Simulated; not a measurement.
# Pd (Palladium): parallel and opposed starts

Wanted: the moments of Pd (Palladium) and the energy of each order that was tried.

Calculated with an electronic-structure code; PBEsol; plane-wave spin-polarised DFT, collinear, default PAW files, self-consistent single point.

## 1. The structure

It takes space group Fm-3m (No. 225, cubic). Conventional cell: a = 3.893 Å, b = 3.893 Å, c = 3.893 Å, α = 90.00°, β = 90.00°, γ = 90.00°. Nearest to Pd lie 12 Pd at 2.75 Å.

## 2. Start 1: ferro +

The first start has every moment pointing the same way.

input.yaml

```yaml
crystal:
  lattice:
    - [0.0, 1.9465, 1.9465]
    - [1.9465, 0.0, 1.9465]
    - [1.9465, 1.9465, 0.0]
  atoms:
    - { symbol: Pd, position: [0.0, 0.0, 0.0], spin: 0.6 }
magnetization:
  spin_polarized: true
kpoints:
  mp_grid: { grid: [20, 20, 20] }
hamiltonian:
  xc: pbesol
scf:
  occupations: { method: fermi_dirac, width: 0.1 }
  lower_state_search: "off"
checkpoint:
  write: ground.run
  compress: false
  write_wavefunctions: false
  write_every: 100000
```

Command:

```bash
$ dft run input.yaml --threads 2 --pin off --max-ram 5120MiB --backend cpu --events-out ev --progress --plain --runs-dir out
```

Numbers of over 12 decimals in the logs are rounded to 6 here.

Log:

```text
Engine: dft, aarch64-unknown-linux-gnu
Pseudopotentials: kind: paw
Pseudopotential: Pd, paw, valence charge 18, recommended cutoff 420 eV (normal), Pd.paw
Functional definition: PBEsol
  exchange = pbesol_x
  correlation = pbesol_c
Crystal: 1 atoms, lattice volume = 14.750 Å³
Basis set: ecut = 420 eV, 283 PW (Γ)
Bands: 14, of which v1, the nominal top of the filled ones, is band 9 counted from 1 (8 counted from 0)
Symmetry: 48 space group operations
Space group: Fm-3m (ITA 225), of the structure as read, at distance tolerance 2.5e-5 Å
Magnetic group: BNS 225.116 (UNI 1618), of the structure as read, at distance tolerance 2.5e-5 Å
k-points: 256 of 8000
Non-local potential: Pd, projectors of the file, l = 0: 2, l = 1: 2, l = 2: 2, l = 3: 1
PAW form: soft (Blöchl's): semilocal exchange-correlation on the pseudo side does not see the compensation charge
PAW frozen core: Pd, regenerated for the run's functional, and the local potential with it (the file was generated under x = pbe(κ = 0.804, μ = 0.219515), c = pbe(β = 0.066725))
PAW one-centre angular grid: Pd, 590 points (default); XC on 64 Gauss nodes
Initial density: superposition of atomic densities (chi_scale 0.1, normalization cell)
Starting moments: Σ|m| = 0.6 μB on 1 of 1 site
Initial wavefunctions: pseudopotential atomic-orbital guess
Functional: x = pbesol(κ = 0.804, μ = 0.123457), c = pbesol(β = 0.046)
SCF iter   1: F=—  HF=-6907.794798 eV  |F-HF|=—  |Δ(HF+E_count)|=         —  Δρ=9.73e-2 (↑9.73e-2 ↓7.24e-2)  dr2=4.14e0  dr2_m=4.23e-2  M=0.359 μB ∫|m|=0.367 μB  β_m=0.30  ethr=3.10e-3  ⟨swp⟩=5.0  Hψ=37553  notcnv=0
preconditioner: auto → none  [metal: Δε(μ)=0.003 eV  Ē_g=15.448 eV  σ=0.100 eV  W_gap=0.01  n_scr=8 (ndim 8)  ℏωp=30.6 eV  f_vac=0.000  D(μ)=1.67/eV (n_scr^D=14)  sad-step TF]
SCF iter   2: F=—  HF=-6907.050155 eV  |F-HF|=—  |Δ(HF+E_count)|=   7.45e-1  Δρ=5.90e-2 (↑5.90e-2 ↓4.16e-2)  dr2=1.42e0  dr2_m=2.69e-2  M=0.326 μB ∫|m|=0.341 μB  β_m=0.30  ethr=3.10e-3  ⟨swp⟩=2.6  Hψ=15839  notcnv=0  defer=161
SCF iter   3: F=—  HF=-6906.671136 eV  |F-HF|=—  |Δ(HF+E_count)|=   3.79e-1  Δρ=2.04e-2 (↑1.43e-2 ↓2.04e-2)  dr2=4.36e-2  dr2_m=1.57e-2  M=0.308 μB ∫|m|=0.324 μB  β_m=0.30  ethr=3.10e-3  ⟨swp⟩=2.1  Hψ=12330  notcnv=0  defer=161
SCF iter   4: F=—  HF=-6906.672084 eV  |F-HF|=—  |Δ(HF+E_count)|=   9.48e-4  Δρ=1.02e-2 (↑1.02e-2 ↓8.01e-3)  dr2=1.25e-3  dr2_m=1.10e-2  M=0.288 μB ∫|m|=0.305 μB  β_m=0.30  ethr=2.42e-4  ⟨swp⟩=2.0  Hψ=17559  notcnv=0  defer=206
SCF iter   5: F=—  HF=-6906.673716 eV  |F-HF|=—  |Δ(HF+E_count)|=   1.63e-3  Δρ=7.77e-3 (↑7.52e-3 ↓7.77e-3)  dr2=7.12e-5  dr2_m=7.83e-3  M=0.270 μB ∫|m|=0.287 μB  β_m=0.30  ethr=6.92e-6  ⟨swp⟩=2.2  Hψ=9389  notcnv=0  defer=206
SCF iter   6: F=—  HF=-6906.675285 eV  |F-HF|=—  |Δ(HF+E_count)|=   1.57e-3  Δρ=6.60e-3 (↑6.60e-3 ↓6.53e-3)  dr2=2.10e-6  dr2_m=5.83e-3  M=0.254 μB ∫|m|=0.271 μB  β_m=0.30  ethr=3.96e-7  ⟨swp⟩=2.4  Hψ=11000  notcnv=0  defer=206
SCF iter   7: F=—  HF=-6906.676056 eV  |F-HF|=—  |Δ(HF+E_count)|=   7.71e-4  Δρ=5.74e-3 (↑5.73e-3 ↓5.74e-3)  dr2=9.10e-7  dr2_m=4.45e-3  M=0.239 μB ∫|m|=0.255 μB  β_m=0.30  ethr=1.17e-8  ⟨swp⟩=2.1  Hψ=11027  notcnv=0  defer=206
SCF iter   8: F=—  HF=-6906.676651 eV  |F-HF|=—  |Δ(HF+E_count)|=   5.95e-4  Δρ=5.09e-3 (↑5.09e-3 ↓5.08e-3)  dr2=2.24e-6  dr2_m=3.49e-3  M=0.225 μB ∫|m|=0.241 μB  β_m=0.30  ethr=5.05e-9  ⟨swp⟩=2.0  Hψ=11322  notcnv=0  defer=206
SCF iter   9: F=—  HF=-6906.677124 eV  |F-HF|=—  |Δ(HF+E_count)|=   4.73e-4  Δρ=4.56e-3 (↑4.56e-3 ↓4.54e-3)  dr2=8.88e-7  dr2_m=2.80e-3  M=0.212 μB ∫|m|=0.228 μB  β_m=0.30  ethr=5.05e-9  ⟨swp⟩=2.2  Hψ=11421  notcnv=0  defer=206
Mixer restart at iter 9: flushing history
spin-set hold released at iteration 9 (site moments contracting): the magnetisation degrees of freedom join the quasi-Newton model from the next iteration; the mixer history was flushed
[...]
SCF iter  11: F=—  HF=-6906.678585 eV  |F-HF|=—  |Δ(HF+E_count)|=   1.08e-3  Δρ=2.92e-3 (↑2.92e-3 ↓2.87e-3)  dr2=4.65e-7  dr2_m=1.13e-3  M=0.159 μB ∫|m|=0.171 μB  β_m=0.44  ethr=4.29e-9  ⟨swp⟩=3.0  Hψ=13934  notcnv=0  defer=206
SCF iter  12: F=—  HF=-6906.679662 eV  |F-HF|=—  |Δ(HF+E_count)|=   1.08e-3  Δρ=1.36e-3 (↑1.11e-3 ↓1.36e-3)  dr2=1.47e-5  dr2_m=2.04e-4  M=0.086 μB ∫|m|=0.094 μB  β_m=0.85  ethr=2.59e-9  ⟨swp⟩=3.1  Hψ=14649  notcnv=0  defer=206
SCF iter  13: F=—  HF=-6906.679949 eV  |F-HF|=—  |Δ(HF+E_count)|=   2.87e-4  Δρ=8.72e-4 (↑7.11e-4 ↓8.72e-4)  dr2=3.16e-6  dr2_m=8.39e-5  M=0.054 μB ∫|m|=0.059 μB  β_m=0.93  ethr=2.59e-9  ⟨swp⟩=3.1  Hψ=14477  notcnv=0  defer=206
SCF iter  14: F=—  HF=-6906.680112 eV  |F-HF|=—  |Δ(HF+E_count)|=   1.64e-4  Δρ=1.47e-4 (↑1.47e-4 ↓1.08e-4)  dr2=4.11e-7  dr2_m=2.07e-6  M=0.008 μB ∫|m|=0.009 μB  β_m=0.96  ethr=2.59e-9  ⟨swp⟩=3.0  Hψ=14466  notcnv=0  defer=206
SCF iter  15: F=—  HF=-6906.680116 eV  |F-HF|=—  |Δ(HF+E_count)|=   3.59e-6  Δρ=5.98e-5 (↑2.81e-5 ↓5.98e-5)  dr2=9.40e-7  dr2_m=4.83e-8  M=0.001 μB ∫|m|=0.001 μB  β_m=0.70  ethr=2.28e-9  ⟨swp⟩=2.0  Hψ=11483  notcnv=0  defer=206
iter 16 did not close the SCF: its close was put off for a magnetic moment that had not settled (scf_convergence_deferred on its scf_iter line)
SCF iter  16: F=-6906.680116 eV  HF=-6906.680116 eV  |F-HF|=3.77e-10  |Δ(HF+E_count)|=   1.90e-7  Δρ=6.04e-6 (↑6.04e-6 ↓3.35e-6)  dr2=1.21e-9  dr2_m=1.78e-9  M=0.000 μB ∫|m|=0.000 μB  β_m=0.85  ethr=5.56e-10  ⟨swp⟩=1.0  Hψ=19953  notcnv=0
iter 17 did not close the SCF: its close was put off for a magnetic moment that had not settled (scf_convergence_deferred on its scf_iter line)
SCF iter  17: F=-6906.680116 eV  HF=-6906.680116 eV  |F-HF|=7.00e-11  |Δ(HF+E_count)|=   1.99e-9  Δρ=1.73e-6 (↑1.23e-6 ↓1.73e-6)  dr2=2.63e-11  dr2_m=2.73e-10  M=-0.000 μB ∫|m|=0.000 μB  β_m=0.92  ethr=6.74e-12  ⟨swp⟩=1.0  Hψ=20542  notcnv=0
SCF iter  18: F=-6906.680116 eV  HF=-6906.680116 eV  |F-HF|=1.82e-12  |Δ(HF+E_count)|=  4.06e-10  Δρ=1.61e-7 (↑1.61e-7 ↓1.36e-7)  dr2=1.27e-13  dr2_m=2.82e-12  M=0.000 μB ∫|m|=0.000 μB  ethr=1.00e-12  ⟨swp⟩=1.0  Hψ=20797  notcnv=0
WARN: the starting moments were not kept: the SCF closed with an absolute magnetisation of 8.3e-6 μB, where they sum to 0.6 μB in size (1 site). That is at most 0.1 of that sum. Measured as dr2_m measures the in/out step, that magnetisation stands 5.2e-11 eV from none, at or under the dr2_threshold of 1.0e-7 eV: it is no larger than a step whose dr2_m would equal this threshold. The system may hold no moment; this SC [...]
SCF 1 converged in 18 iterations: F = -6906.680116 eV  dr2 = 1.27e-13
  greatest PAW one-centre occupation: 0.999 electrons in one spin orbital (limit 2), on the Pd atom at site 0 (counted from 0), in its partial waves of l = 0
SCF converged after 18 iterations
Magnetization: 0.0000 μB (9.0000 up, 9.0000 down)
Absolute magnetization: 0.0000 μB (∫|ρ↑−ρ↓|, with the PAW one-centre terms)
Spin contamination: 0.0000 ħ² per cell (⟨S²⟩ above its minimum at these occupations)
Per-site moments (μB) at R_I (Å): [(8.20734453952051e-6, 1.135516)]
Free energy (F): -6906.680116 eV
Harris-Foulkes:  -6906.680116 eV  (|F-HF|=1.82e-12)
Internal energy: -6906.615794 eV  (E = F + TS)
E sigma→0 (E₀):  -6906.647955 eV
Entropy (-TS):   -0.064322 eV (-64.322 meV/atom)
Fermi energy:    19.675030 eV
--- Per-component energies (eV) ---
  E_band       = -139.261024
  E_kinetic    = 513.242204
  E_local      = -1748.192672  (includes V_loc(G=0)·N_el)
  E_nonlocal   = 219.203030
  E_hartree    = 708.524585
  E_xc         = -167.654087
  E_vxc        = -211.136307  (∫ρ·V_xc dr)
  E_paw        = -3684.725166  (= ΣΔE_a)
  E_vpaw       = -329.426685  (= ΣTr[D̂ρ^β])
  E_aug_tail   = 0.000234  (compensation charges beyond the density's cutoff)
  E_ewald      = -2747.316447
  E_core_change = 0.302524  (= ΣΔE_core)
  E_smearing   = -0.064322  (= −TS)
  E_closure    = -0.000000  (closes the sum)
  Σ components = -6906.680116   (vs F -6906.680116, Δ=0.00e0)
```

Wall time 4.6 s (2 threads of Arm Neoverse V2, shared host); peak memory 0.31 GiB.

The site moment vanishes on all atoms.

The run ends non-magnetic by the rule used here (no moment over 0.15 μB; the largest is 0.000).

## 3. Run 2 (antiferro q=(0,0,1/2) +−)

Wavevectors q are in fractions of the reciprocal vectors of the first cell as typed.

Opposed moments come next; the k mesh has the same density, so that energies compare.

The cell is doubled to 2 atoms to hold this order.

input.yaml, the sections that differ from step 2:

```yaml
crystal:
  lattice:
    - [0.0, 1.9465, 1.9465]
    - [1.9465, 0.0, 1.9465]
    - [3.893, 3.893, 0.0]
  atoms:
    - { symbol: Pd, position: [0.0, 0.0, 0.0], spin: 0.6 }
    - { symbol: Pd, position: [0.0, 0.0, 0.5], spin: -0.6 }
kpoints:
  mp_grid: { grid: [20, 20, 10] }
# magnetization, hamiltonian, scf, checkpoint: as in step 2
```

Log:

```text
[...]
Crystal: 2 atoms, lattice volume = 29.500 Å³
Basis set: ecut = 420 eV, 555 PW (Γ)
Bands: 23, of which v1, the nominal top of the filled ones, is band 18 counted from 1 (17 counted from 0)
Symmetry: 12 space group operations
[...]
k-points: 396 of 4000
[...]
Starting moments: Σ|m| = 1.2 μB on 2 of 2 sites
Starting magnetic order: antiferromagnet; a translation exchanges its spin sublattices: spin-degenerate at every k-point
[...]
SCF iter   1: F=—  HF=-13815.560181 eV  |F-HF|=—  |Δ(HF+E_count)|=         —  Δρ=8.88e-2 (↑8.88e-2 ↓8.88e-2)  dr2=8.30e0  dr2_m=2.20e-1  M=0.000 μB ∫|m|=0.421 μB  β_m=0.30  ethr=3.10e-3  ⟨swp⟩=5.1  Hψ=38607  notcnv=0
[...]
spin=Collinear: Kerker preconditioning applied to the charge; magnetization (m = ρ↑ − ρ↓) channel mixes plain (no charge-response kernel on spin).
SCF iter   2: F=—  HF=-13814.080540 eV  |F-HF|=—  |Δ(HF+E_count)|=    1.48e0  Δρ=5.40e-2 (↑5.40e-2 ↓5.40e-2)  dr2=2.83e0  dr2_m=1.36e-1  M=0.000 μB ∫|m|=0.349 μB  β_m=0.30  ethr=3.10e-3  ⟨swp⟩=2.4  Hψ=18704  notcnv=0  defer=43
[...]
SCF iter  15: F=-13813.360232 eV  HF=-13813.360232 eV  |F-HF|=5.46e-12  |Δ(HF+E_count)|=  2.91e-11  Δρ=2.45e-7 (↑2.45e-7 ↓2.45e-7)  dr2=1.49e-11  dr2_m=9.55e-12  M=0.000 μB ∫|m|=0.000 μB  ethr=1.00e-12  ⟨swp⟩=1.0  Hψ=23420  notcnv=0
[...]
SCF 1 converged in 15 iterations: F = -13813.360232 eV  dr2 = 1.49e-11
[...]
SCF converged after 15 iterations
Magnetization: 0.0000 μB (18.0000 up, 18.0000 down)
Absolute magnetization: 0.0000 μB (∫|ρ↑−ρ↓|, with the PAW one-centre terms)
[...]
Per-site moments (μB) at R_I (Å): [(2.58580174597259e-7, 1.135516), (-2.58580174597259e-7, 1.135516)]
Free energy (F): -13813.360232 eV
[...]
Internal energy: -13813.231588 eV  (E = F + TS)
E sigma→0 (E₀):  -13813.295910 eV
Entropy (-TS):   -0.128644 eV (-64.322 meV/atom)
Fermi energy:    19.675028 eV
[...]
```

Elapsed: 9.1 s, on 2 threads; peak memory 0.52 GiB.

The site moment vanishes on all atoms.

The run ends non-magnetic by the rule used here (no moment over 0.15 μB; the largest is 0.000).

## 4. Summary of results

```
lowest state found        : non-magnetic
starts that kept a moment : 0 of 2
```

In words: None of the 2 starts keeps a moment, so these runs find no magnetism at this level; orders in larger cells may still exist. The runs' energies spread over under 0.001 meV an atom.

What this leaves open: Only free energies at a smearing of 0.1 eV are compared; with states at the Fermi level the differences shift at zero width. Only 1 distinct end states were reached, which is no proof of the ground state: further patterns and wavevectors are not in the ranking. The cell is a database entry; whether it is the phase that this substance takes at low temperature was not checked, so the results belong to this structure alone. The program's own search for lower states was off in the run that this rests on.

[Logs and program files are shortened in this print: banners, set-up blocks, solver, clock and traceback lines can be left out without a mark of their own.]

[Logs are printed without paths, hosts, clocks, repeated set-up lines and the standing remarks that a program may print on its own settings, such as how far it seeks lower states.]

[Hosts, paths, dates, database ids (printed as entryN), source tags and the programs' standing remarks are cut or masked in the printed files.]

[Where a cell is said to come from a database of computed structures, the database is the Materials Project.]
